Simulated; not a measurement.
**Cost against accuracy in the optics of MnF2 (model structure)**

Aim: to see which settings the spectrum of MnF2 (model structure) depends on, and what each costs. The structure is a model built here, which may or may not match a known phase.

Program: an electronic-structure code. Level of theory: DFT, PBE, plane-wave PAW, default files, scalar-relativistic, independent-particle optical response without local fields. Results are calculated unless marked as measured.

**1. Set-up**

The cell holds 3 atoms: 1 Mn and 2 F. Its edges and angles: a = 2.816 Å, b = 2.816 Å, c = 28.248 Å, α = 90.0°, β = 90.0°, γ = 60.0°. All Cl replaced by F in a single layer of MnCl2. Vacuum lies along c. The height across the vacuum is the one that the program set for its solve, not the one typed.

**2. Relaxation**

Spectra hang on bond lengths, so the cell is first brought to its minimum.

This step: DFT, PBE, plane-wave PAW, default files, scalar-relativistic, relaxation.

The input, input.yaml:

```yaml
crystal:
  lattice:
    - [2.81554519, 0.0, 0.0]
    - [1.40777259, 2.43833366, 0.0]
    - [0.0, 0.0, 18.91166667]
  atoms:
    - { symbol: Mn, position: [0.66666667, 0.66666667, 0.5], spin: 4.0 }
    - { symbol: F, position: [0.0, 0.0, 0.55880158] }
    - { symbol: F, position: [0.33333333, 0.33333333, 0.44119842] }
  periodic: [true, true, false]
magnetization:
  spin_polarized: true
kpoints:
  mp_grid: { grid: [11, 11, 1] }
scf:
  occupations: { method: fermi_dirac, width: 0.05 }
hamiltonian:
  xc: pbe
  pseudopotentials: { kind: paw }
output:
  forces: true
  stress: true
relax:
  f_tol: 0.02
  max_steps: 50
  cell: {}
```

Command:

```console
$ dft run input.yaml --threads 4 --pin off --max-ram 8192MiB --backend cpu --events-out ev --progress --plain --runs-dir out
```

Numbers of over 12 decimals in the logs are rounded to 6 here.

Log:

```text
[...]
cell:  # Å, volume = 273.2262 Å³
    - [3.341957, 3.426476426686453e-9, 0]
    - [1.670979, 2.894220, 0]
    - [0, 0, 28.248144]
  atoms:
    - { symbol: Mn, position: [0.666667, 0.666667, 0.334742] }
    - { symbol: F, position: [-1.9807849715680947e-18, 0, 0.368774] }
    - { symbol: F, position: [0.333333, 0.333333, 0.300710] }
[key lines of the parts left out:]
SCF converged after 8 iterations
Magnetization: 5.0000 μB (17.0000 up, 12.0000 down)
Free energy (F): -5516.762987 eV
Fermi energy:    -4.569290 eV
P = ½ c Tr σ = 0.0014 N/m
```

It took 14 s on 4 threads of AMD EPYC 9R45, shared host; peak memory 0.73 GiB; 49 s of CPU time.

With the open boundary the program solves in a cell lengthened to 28.2 Å along the normal; volumes below are of that cell.

Relaxation path:

```tsv
step	energy less that of the first step (eV)	largest force component (eV/Å)	volume (Å³)
1	0.0000	2.2878	193.93
2	-0.7919	0.9153	213.36
3	-1.1208	0.2066	233.65
4	-1.1531	0.0406	245.15
5	-1.1547	0.0127	243.82
6	-1.1547	0.0002	243.85
7*	-1.3585	0.0062	243.85
8	-1.4389	0.0047	257.50
9	-1.4496	0.0133	270.82
10*	-1.4866	0.0134	270.82
11	-1.4862	0.0036	272.90
12	-1.4860	0.0035	273.23
13*	-1.4876	0.0034	273.23
```

Relaxation steps marked * repeat the geometry before them on a plane-wave basis chosen anew for their cell, so energy and pressure can jump there.

Forces are held to the 12 operations that the run works with; a distortion that breaks them can't arise in this run.

```tsv
cell as run	before	after	change
a (Å)	2.816	3.342	+18.7 %
b (Å)	2.816	3.342	+18.7 %
```

The atoms that moved most (Å, along periodic axes as changes of fractional coordinates times the final cell, across vacuum about the mean position):

```tsv
atom	dx	dy	dz	length
F3	0.000	0.000	0.151	0.151
F2	0.000	0.000	-0.151	0.151
```

The relaxed structure:

```cif
data_structure
_symmetry_space_group_name_H-M 'P 1'
_symmetry_Int_Tables_number 1
_cell_length_a 3.3420
_cell_length_b 3.3420
_cell_length_c 28.2481
_cell_angle_alpha 90.000
_cell_angle_beta 90.000
_cell_angle_gamma 60.000
_cell_volume 273.23
loop_
_atom_site_label
_atom_site_type_symbol
_atom_site_fract_x
_atom_site_fract_y
_atom_site_fract_z
_atom_site_occupancy
Mn1 Mn 0.66667 0.66667 0.33474 1
F2 F 0.00000 0.00000 0.36877 1
F3 F 0.33333 0.33333 0.30071 1
```

The relaxation ends with a largest force component of 0.0034 eV/Å.

**3. Spectrum**

With the density converged, the vertical transitions are summed over the zone.

This step: DFT, PBE, plane-wave PAW, default files, scalar-relativistic, independent-particle optical response without local fields.

The input, input.yaml:

```yaml
crystal:
  lattice:
    - [3.3419570908, 3.4e-09, 0.0]
    - [1.6709785424, 2.8942197407, 0.0]
    - [0.0, 0.0, 16.92]
  atoms:
    - { symbol: Mn, position: [0.6666666667, 0.6666666667, 0.5], spin: 4.0 }
    - { symbol: F, position: [0.0, 0.0, 0.5568165905] }
    - { symbol: F, position: [0.3333333333, 0.3333333333, 0.4431834095] }
magnetization:
  spin_polarized: true
kpoints:
  mp_grid: { grid: [9, 9, 1] }
scf:
  occupations: { method: gaussian, width: 0.02 }
hamiltonian:
  xc: pbe
  pseudopotentials: { kind: paw }
output:
  optics:
    e_range: [0, 12]
    de: 0.05
    sigma: 0.15
    nscf_kmesh: { grid: [18, 18, 1] }
    bands: { spectra_wanted_up_to: 12 }
```

Log:

```text
[...]
Crystal: 3 atoms, lattice volume = 163.656 Å³
Basis set: ecut = 420 eV, 3237 PW (Γ)
Bands: 21, of which v1, the nominal top of the filled ones, is band 15 counted from 1 (14 counted from 0)
[...]
k-points: 12 of 81
[...]
SCF 1 converged in 12 iterations: F = -5516.763096 eV  dr2 = 1.95e-13
[...]
SCF converged after 12 iterations
Magnetization: 5.0000 μB (17.0000 up, 12.0000 down)
[...]
Free energy (F): -5516.763096 eV
[...]
Fermi energy:    -1.609492 eV
[...]
(head of the table of spectra)
# eps_inf(xx yy zz) = 1.434818 1.434818 1.346030
# eps_inf_bands = all
# eps_inf_summed_bands(xx yy zz) = 1.365459 1.365459 1.276290
# eps_inf_completed(xx yy zz) = 1.434818 1.434818 1.346030
# k_sum = mesh_cells
# eps2_relative_error = 0.0070
# eps_inf_relative_error = 0.0065
# f_sum_n_eff(xx yy zz) = 7.875878 7.875878 7.627580 of n_electrons = 29.000000
# f_sum_n_eff_momentum_only(xx yy zz) = 5.317720 5.317720 5.044269
# n_bands = 39
# n_bands_set_by = photon_energy
# valid_up_to_ev = 16.594984
# evaluated_top_ev = 104.000000
# all_electron_strengths = true
# band_completion = completed
# lanczos_steps = 9
# wanted_up_to_ev = 12.000000
# change_inside_cells = 0.0010 (estimated)
```

It took 11 s on 4 threads; peak memory 1.1 GiB; 42 s of CPU time.

Read-outs, printed or worked out from the files:

```
magnetization                                         : 5.000 μB
absolute magnetization                                : 5.001 μB
site moments                                          : 4.226, 0.1029, 0.1029 μB
static polarisability along x                         : 0.5855 Å
onset (0.5 % absorbance, or the direct gap if higher) : 4.681 eV
strongest absorbance peak                             : 8.272 eV
peak absorbance                                       : 7.964 %
least direct gap on the mesh                          : 2.322 eV
bands summed                                          : 39
spectra valid up to                                   : 16.59 eV
program's estimate of the k-sum error in Im epsilon   : 0.7 %
electrons in the f-sum                                : 7.876
```

The absorbance of the free sheet, E ∥ x or y has structure finer than the step of the table below, so its rows give means over 0.25 eV, whole bins alone (the curve runs from 0 to 12 eV). Peaks (eV: height): 8.250: 7.93, 9.050: 6.80.

Absorbance of the free sheet, E ∥ x or y against photon energy; means over each step:

photon energy (eV), absorbance of the free sheet, E ∥ x or y (%) and a bar:
```
     2.00       0.00 
     2.25       0.00 
     2.50       0.02 
     2.75       0.05 
     3.00       0.06 
     3.25       0.08 
     3.50       0.09 
     3.75       0.11 
     4.00       0.14 #
     4.25       0.17 #
     4.50       0.29 #
     4.75       0.52 ##
     5.00       0.50 ##
     5.25       0.46 ##
     5.50       0.42 ##
     5.75       0.39 ##
     6.00       0.37 #
     6.25       0.43 ##
     6.50       1.16 #####
     6.75       2.88 ###########
     7.00       4.35 #################
     7.25       4.28 #################
     7.50       4.92 ###################
     7.75       4.88 ###################
     8.00       5.74 #######################
     8.25       7.58 ##############################
     8.50       5.70 #######################
     8.75       3.78 ###############
     9.00       6.03 ########################
     9.25       3.97 ################
     9.50       2.15 ########
     9.75       2.09 ########
    10.00       2.23 #########
    10.25       2.43 ##########
    10.50       2.45 ##########
    10.75       2.39 #########
    11.00       2.69 ###########
    11.25       2.91 ############
    11.50       2.81 ###########
    11.75       2.72 ###########
```

**4. Sum at the mesh points, 16×16×1**

How good is the plain sum over mesh points?

Changes to input.yaml since step 3:

```diff
@@ -23,3 +23,4 @@
     sigma: 0.15
-    nscf_kmesh: { grid: [18, 18, 1] }
+    nscf_kmesh: { grid: [16, 16, 1] }
+    kdotp_interpolation: "off"
     bands: { spectra_wanted_up_to: 12 }
```

Log:

```text
[...]
Crystal: 3 atoms, lattice volume = 163.656 Å³
Basis set: ecut = 420 eV, 3237 PW (Γ)
Bands: 21, of which v1, the nominal top of the filled ones, is band 15 counted from 1 (14 counted from 0)
[...]
k-points: 12 of 81
[...]
SCF 1 converged in 12 iterations: F = -5516.763096 eV  dr2 = 1.95e-13
[...]
SCF converged after 12 iterations
Magnetization: 5.0000 μB (17.0000 up, 12.0000 down)
[...]
Free energy (F): -5516.763096 eV
[...]
Fermi energy:    -1.609492 eV
[...]
(head of the table of spectra)
# eps_inf(xx yy zz) = 1.434749 1.434749 1.345975
# eps_inf_bands = all
# eps_inf_summed_bands(xx yy zz) = 1.365363 1.365363 1.276346
# eps_inf_completed(xx yy zz) = 1.434749 1.434749 1.345975
# k_sum = mesh_points (output.optics.kdotp_interpolation: off)
# eps_inf_relative_error = 0.0019
# f_sum_n_eff(xx yy zz) = 7.869378 7.869378 7.632135 of n_electrons = 29.000000
# f_sum_n_eff_momentum_only(xx yy zz) = 5.313044 5.313044 5.049289
# n_bands = 39
# n_bands_set_by = photon_energy
# valid_up_to_ev = 16.818582
# evaluated_top_ev = 103.850000
# all_electron_strengths = true
# band_completion = completed
# lanczos_steps = 9
# wanted_up_to_ev = 12.000000
```

It took 6.8 s on 4 threads; peak memory 0.78 GiB; 25 s of CPU time.

Numbers from this step:

| Quantity | Value |
| --- | --- |
| static polarisability along x | 0.5854 Å |
| spectra valid up to | 16.82 eV |
| electrons in the f-sum | 7.869 |

The sum runs over mesh points 0.14 Å⁻¹ apart with no interpolation, so peaks are partly noise of the mesh and static values carry its error.

The absorbance of the free sheet has structure finer than the step of the table below, so its rows give means over 0.5 eV, whole bins alone (the curve runs from 0 to 12 eV). Peaks (eV: height): base run 8.25: 7.93, 9.05: 6.80; sum at the mesh points, 16×16×1 6.95: 4.72, 7.40: 5.31, 8.30: 7.65, 9.05: 6.63, 11.50: 3.12.

The runs together. Table of absorbance of the free sheet by photon energy; means over each step:

```tsv
photon energy (eV)	base run (%)	sum at the mesh points, 16×16×1 (%)
2.0	2.5e-4	1.8e-4
2.5	0.0228	0.0216
3.0	0.0645	0.0606
3.5	0.0949	0.0902
4.0	0.137	0.158
4.5	0.315	0.309
5.0	0.502	0.480
5.5	0.418	0.450
6.0	0.373	0.369
6.5	1.26	1.21
7.0	4.05	4.05
7.5	4.80	4.78
8.0	5.98	6.02
8.5	5.72	5.81
9.0	5.20	5.13
9.5	2.33	2.26
10.0	2.24	2.34
10.5	2.44	2.43
11.0	2.68	2.64
11.5	2.82	2.86
```

The static polarisability stays at 0.585 Å and the least direct gap stays at 2.32 eV, in 61 % of the base run's time.

**5. Results**

* static polarisability along x: 0.585 Å
* onset (0.5 % absorbance, or the direct gap if higher): 4.68 eV
* strongest absorbance peak: 8.27 eV
* peak absorbance: 7.96 %

What this shows: The static polarisability changes by under 1 % in “sum at the mesh points, 16×16×1”. The absorbance passes 0.5 % only at 4.68 eV, 2.36 eV above the least direct gap: the lowest transitions are weak or forbidden for this polarisation, or few states take part. Excitons and phonon-assisted transitions are missing, and so are local fields; PBE gaps are as a rule too small, which pulls the onset down and the polarisability up. In the base run ε includes the program's bounded estimate of what the bands above those summed add. The magnetic state comes from one start and need not be the lowest. In the base run the cell is 16.9 Å high, and the in-plane polarisability is (ε − 1) times that height over 4π; a run in another cell uses its own height.

[Logs are printed without paths, hosts, clocks, repeated set-up lines and the standing remarks that a program may print on its own settings, such as how far it seeks lower states.]

[Hosts, paths, dates, database ids (printed as entryN), source tags and the programs' standing remarks are cut or masked in the printed files.]
